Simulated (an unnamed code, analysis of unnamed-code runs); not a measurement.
# The vacancy V_B in BP (F-43m) at charge 0, part 2 of 2

Aim: the structure, spin and electronic states of V_B in BP (F-43m) with charge 0. The model is a cell of 54 host atoms with 1 B taken out.

unnamed code; plane-wave PAW DFT, PBE; relaxation and single points of a defect supercell.

So far: The structure; Relaxation, PBE.

## 3. Levels and charges at this geometry

Level of this step: plane-wave PAW DFT, PBE; single point of a neutral defect supercell on the structure relaxed with PBE; PAW set soft_1 (unnamed code).

Defect states can disperse in a cell of this size, so the energy is taken again at a 2×2×2 shifted mesh, on the relaxed structure. This run also reports how far each state near the gap is spread, and the spin density at the nuclei.

The sampling is now a 2×2×2 shifted mesh.

Contents of q0_M1.point/input.yaml:

```yaml
crystal:
  checkpoint: "../q0_M1.relax_smeared.run"
  host: checkpoint
basis:
  ecutwfc: 420
  xc_grid: 2
hamiltonian:
  xc: pbe
  pseudopotentials: { kind: paw, paw: { folder: soft_1 } }
kpoints:
  mp_grid: { grid: [2, 2, 2], shift: [0.5, 0.5, 0.5] }
magnetization:
  spin_polarized: true
  initial_magnetization: 1
  spin_locking: { lock_magnetization: hard }
scf:
  occupations: { method: fermi_dirac, width: 0.01 }
  max_iter: 100
output:
  forces: true
  eigenvalues: true
  charged_corrections:
    epsilon: 9.31
    static_epsilon: 9.42
    defect_position: [0.666667, 0.333333, 0.666667]
  eigenstates: { localisation: true }
  populations: true
  efg: {}
checkpoint:
  read: "../q0_M1.relax_smeared.run"
  write: "../q0_M1.point.run"
  compress: false
  write_wavefunctions: false
  write_every: 100000
```

The run is started by

```bash
> dft run input.yaml --threads 4 --pin off --max-ram 7536MiB --backend cpu --events-out ev --progress --plain --runs-dir out
```

Numbers of over 12 decimals in the logs are rounded to 6 here.

The log of the run:

```text
[...]
Warning: at least one further symmetry operation maps every atom of the structure, as the run holds it, onto an atom to within 2.07e-5 (fractional), and is not used: no operation is sought that the atoms, as the run holds them, miss by more than 2.00e-5, [...]
crystal.checkpoint: the structure is that of <dir>, a `relax` run, at its step 7: its result, under pbe at a charge of 0 e; 53 atoms read, 0 with a starting moment; crystal.structure_sha256 for this input is
[...]
Crystal: 53 atoms, lattice volume = 635.029 Å³
Basis set: ecut = 420 eV, 12339 PW (Γ), exchange–correlation on 144×144×144 points (8 copies of the dense FFT grid, shifted against one another)
Bands: 160, of which v1, the nominal top of the filled ones, is band 107 counted from 1 (106 counted from 0)
Symmetry: 1 space group operations
[...]
k-points: 4 of 8 (time reversal used)
[...]
Starting moments: Σ|m| = 1 μB on 53 of 53 sites; this step starts from the density that it was given
[...]
iter 1 solved again at ethr=2.32e-4 eV; its pass at ethr=3.10e-3 eV (dr2=4.94e-1 eV) is discarded
[...]
SCF iter  14: F=-24476.083318 eV  HF=-24476.083318 eV  |F-HF|=9.09e-11  |Δ(HF+E_count)|=   1.59e-9  Δρ=8.74e-8 (↑8.74e-8 ↓5.38e-8)  dr2=2.13e-10  dr2_m=7.96e-12  M=1.000 μB ∫|m|=1.035 μB  ethr=1.49e-12  ⟨swp⟩=3.1  Hψ=2864  notcnv=0
SCF 1 converged in 14 iterations: F = -24476.083318 eV  dr2 = 2.13e-10
[...]
SCF converged after 14 iterations
Stability checked in part: among states of this total moment the steps that led to this state did not find it unstable. No probe was made; neither looks for a lower state of another moment (fixed_total_moment; see scf.lower_state_search)
Magnetization: 1.0000 μB (107.0000 up, 106.0000 down)
Absolute magnetization: 1.0358 μB (∫|ρ↑−ρ↓|, with the PAW one-centre terms)
[...]
Per-site moments (μB) at R_I (Å): [(5.718338138777489e-5, 0.810315), (0.00673754, 0.809868), (-0.000259362, 0.810299), [... 50 left out ...]
Free energy (F): -24476.083318 eV
[...]
Internal energy: -24476.078581 eV  (E = F + TS)
E sigma→0 (E₀):  -24476.080949 eV
Entropy (-TS):   -0.004738 eV (-0.089 meV/atom)
Fermi energy:    9.619720 (↑ 9.615940, ↓ 9.683949) eV
[...]
--- Forces (eV/Å), atoms counted from 1 ---
  atom   1  B      0.00195333     0.03053244     0.00887562
  atom   2  P      0.03968349     0.23641575     0.03535981
  [... 2 atoms left out ...]
  atom   5  B      0.06357391    -0.10846741    -0.01987818
  [... 16 atoms left out ...]
  atom  22  P      0.63782416     0.61633480     0.61549957
  [... 1 atom left out ...]
  atom  24  P     -0.55491388    -0.56922445     0.68540901
  atom  25  B     -0.14326375    -0.04658119     0.10250353
  [... 2 atoms left out ...]
  atom  28  P     -0.55444333     0.68511436    -0.56837101
  atom  29  B     -0.16410927    -0.03974733    -0.03958745
  [... 7 atoms left out ...]
  atom  37  B     -0.01225295    -0.10661156     0.06182910
  [... 2 atoms left out ...]
  atom  40  P      0.75987785    -0.62198707    -0.62125154
  atom  41  B     -0.06682324    -0.18341540    -0.06930961
  [... 3 atoms left out ...]
  atom  45  B     -0.06646415    -0.06946547    -0.18387216
  [... 8 atoms left out ...]
  max |Σ_I F_I| component: 1.55e-6 eV/Å
--- PAW observables at the nuclei: V_zz in 10²¹ V/m², potentials from the cell's mean, atoms counted from 1 ---
  [... 8 lines on atoms farther from the defect left out ...]
  atom   5  B  V_zz =    +0.222358   η = 0.2501   by run symmetry: allowed
            electrostatic potential = -325.721561 V   contact ρ = 486.552147 e/Å³   contact ρ_s (e/Å³): all electrons +0.001430, valence +0.002979
  [... 32 lines on atoms farther from the defect left out ...]
  atom  22  P  V_zz =    -1.897071   η = 0.0238   by run symmetry: allowed
[...]
atom  24  P  V_zz =    +2.273754   η = 0.2584   by run symmetry: allowed
[...]
atom  25  B  V_zz =    +0.215695   η = 0.3668   by run symmetry: allowed
[...]
atom  28  P  V_zz =    +2.270900   η = 0.2582   by run symmetry: allowed
[...]
atom  29  B  V_zz =    -0.135388   η = 0.5643   by run symmetry: allowed
[...]
atom  37  B  V_zz =    +0.206549   η = 0.3941   by run symmetry: allowed
[...]
atom  40  P  V_zz =    +2.740368   η = 0.1986   by run symmetry: allowed
[...]
atom  41  B  V_zz =    -0.140696   η = 0.5895   by run symmetry: allowed
[...]
atom  45  B  V_zz =    -0.140711   η = 0.5910   by run symmetry: allowed
[...]
--- Band table (eV; the first three rows and the last of 8) ---
[...]
[... further k-points left out ...]
--- Löwdin populations: 53 sites ---
  site symbol       q [e]    m [muB]
     0      B      3.6324     0.0003
     1      P      4.2854     0.0135
  [... 2 atoms left out ...]
     4      B      3.6298     0.0030
  [... 16 atoms left out ...]
    21      P      4.5632     0.3887
  [... 1 atom left out ...]
    23      P      4.4995     0.1208
    24      B      3.6291     0.0019
  [... 2 atoms left out ...]
    27      P      4.4996     0.1209
    28      B      3.6290     0.0055
  [... 7 atoms left out ...]
    36      B      3.6293     0.0040
  [... 2 atoms left out ...]
    39      P      4.4858     0.0928
    40      B      3.6290     0.0070
  [... 3 atoms left out ...]
    44      B      3.6290     0.0070
  [... 8 atoms left out ...]
  spilling = 0.008098 (of n_electrons = 213.000000)
```

Run time: 2.3 min. Hardware: 4 threads of Arm Neoverse N1, shared host; peak memory 2.4 GiB.

The column dr2 measures how far the density is from self-consistency, as an energy; F and HF (Harris–Foulkes) agree once it is small.

Under PBE at a 2×2×2 shifted mesh the largest force component on this structure is 0.76 eV/Å, so it isn't at rest in these settings.

From eigenstates.tsv, first k-point; energies on the run's zero. The participation number counts the atoms that a state is spread over, of 53; bands count from 0.

| spin | band | energy (eV) | occupation | participation | largest share on | share |
| --- | --- | --- | --- | --- | --- | --- |
| down | 100 | 7.714 | 1.00 | 45.8 | P22 | 0.03 |
| down | 101 | 7.717 | 1.00 | 45.6 | P30 | 0.03 |
| down | 102 | 7.772 | 1.00 | 44.6 | P47 | 0.03 |
| down | 103 | 8.411 | 1.00 | 43.2 | P24 | 0.03 |
| down | 104 | 8.411 | 1.00 | 43.1 | P40 | 0.04 |
| down | 105 | 9.621 | 1.00 | 6.1 | P22 | 0.38 |
| down | 106 | 9.861 | 0.00 | 9.7 | P40 | 0.28 |
| down | 107 | 9.878 | 0.00 | 9.4 | P28 | 0.22 |
| down | 108 | 10.719 | 0.00 | 48.9 | P40 | 0.04 |
| down | 109 | 10.721 | 0.00 | 49.2 | P24 | 0.03 |
| down | 110 | 10.732 | 0.00 | 49.8 | P49 | 0.03 |
| up | 100 | 7.695 | 1.00 | 45.8 | P22 | 0.03 |
| up | 101 | 7.699 | 1.00 | 45.7 | P30 | 0.04 |
| up | 102 | 7.739 | 1.00 | 42.8 | P47 | 0.04 |
| up | 103 | 8.386 | 1.00 | 42.4 | P24 | 0.04 |
| up | 104 | 8.389 | 1.00 | 42.4 | P40 | 0.05 |
| up | 105 | 9.244 | 1.00 | 6.6 | P22 | 0.36 |
| up | 106 | 9.744 | 0.00 | 9.4 | P24 | 0.22 |
| up | 107 | 9.750 | 0.00 | 9.5 | P40 | 0.28 |
| up | 108 | 10.702 | 0.00 | 49.7 | P40 | 0.03 |
| up | 109 | 10.703 | 0.00 | 49.8 | P12 | 0.03 |
| up | 110 | 10.707 | 0.00 | 50.2 | P49 | 0.03 |

Valence electrons by atom (Löwdin), nearest atoms first, with the excess over far atoms of the same element, which can also hold differences between inequivalent host sites (the log counts sites from 0):

| atom | distance from the centre (Å) | electrons | excess |
| --- | --- | --- | --- |
| P22 | 2.14 | 4.563 | 0.269 |
| P24 | 2.14 | 4.499 | 0.205 |
| P28 | 2.15 | 4.500 | 0.205 |
| P40 | 2.17 | 4.486 | 0.191 |
| B41 | 3.22 | 3.629 | -0.003 |
| B37 | 3.22 | 3.629 | -0.002 |
| B45 | 3.22 | 3.629 | -0.003 |
| B29 | 3.22 | 3.629 | -0.003 |

The largest moments in the atoms' spheres: P22 0.12, P28 0.04, P24 0.04, P40 0.03, P20 0.02, P34 0.02 μB.

Contact couplings A = (2/3) μ0 ge μB gN μN ρs / (2S h), for each element's most abundant magnetic isotope:

| atom | isotope | distance from the centre (Å) | contact spin density (e/Å³) | A (MHz) |
| --- | --- | --- | --- | --- |
| P22 | 31P | 2.14 | 0.981 | 263.4 |
| P28 | 31P | 2.15 | 0.305 | 81.7 |
| P24 | 31P | 2.14 | 0.304 | 81.6 |
| P40 | 31P | 2.17 | 0.205 | 54.9 |
| P34 | 31P | 4.95 | 0.118 | 31.7 |
| P20 | 31P | 4.95 | 0.118 | 31.7 |
| P4 | 31P | 4.95 | 0.110 | 29.6 |
| P6 | 31P | 3.77 | 0.0462 | 12.4 |
| P10 | 31P | 3.77 | 0.0462 | 12.4 |
| P38 | 31P | 3.77 | 0.0445 | 11.9 |

From the caveats of place-levels on the PBE run of this state at a 2×2×2 shifted mesh, each cut to its opening words:

- charge 0 (1 μB): its moments are held at its close (magnetization.spin_locking), by a field of 0.003 eV a Bohr magneton, and its energy and levels are of the state that this [...]

## 4. Summary of results

```
charge                                                                 : 0
total moment                                                           : 1.00 μB, locked in the input
energy gained in the first finished relaxation of this state as set up : 1.61 eV, from the randomly displaced start
largest displacement from the ideal sites                              : 0.20 Å
atoms nearest to the centre                                            : P 2.14, P 2.14, P 2.15, P 2.17, B 3.22, B 3.22, B 3.22, B 3.22, B 3.22, B 3.22, B 3.23, B 3.23, B 3.23, B 3.23 Å
states at the filling edge                                             : filled in part
```

At charge 0 the cell relaxes by 1.61 eV from its start (a figure that depends in part on that start) in its first finished relaxation; after the last one (PBE) atoms stand up to 0.20 Å from the ideal sites. place-levels (PBE) holds charge 0 at 1 μB (lowest) and 3 μB (0.50 eV over the lowest), and puts (0/−1) at 1.23 eV above the valence top, with a gap of 1.25 eV. The energy fell by 1.607 eV from the randomly displaced start; against the sites as typed, P40 ends farthest off, by 0.20 Å, once the mean shift is taken out. Under PBE at a 2×2×2 shifted mesh, some levels at the filling edge are filled in part, under a smearing of 0.01 eV. What this leaves open: PBE makes the gap too small and tends to spread out bound carriers; force components of up to 0.76 eV/Å remain in a run at the final settings.

[Logs are printed without paths, hosts, clocks, repeated set-up lines and the standing remarks that a program may print on its own settings, such as how far it seeks lower states.]

[Hosts, paths, dates, database ids (printed as entryN), source tags and the programs' standing remarks are cut or masked in the printed files.]

[A defect's name tells the site on which it was built; relaxed atoms can leave that site.]

[For some hosts the program warned that the k-mesh of the response run may be too coarse for force constants and the static dielectric constant; such warnings are not shown here.]
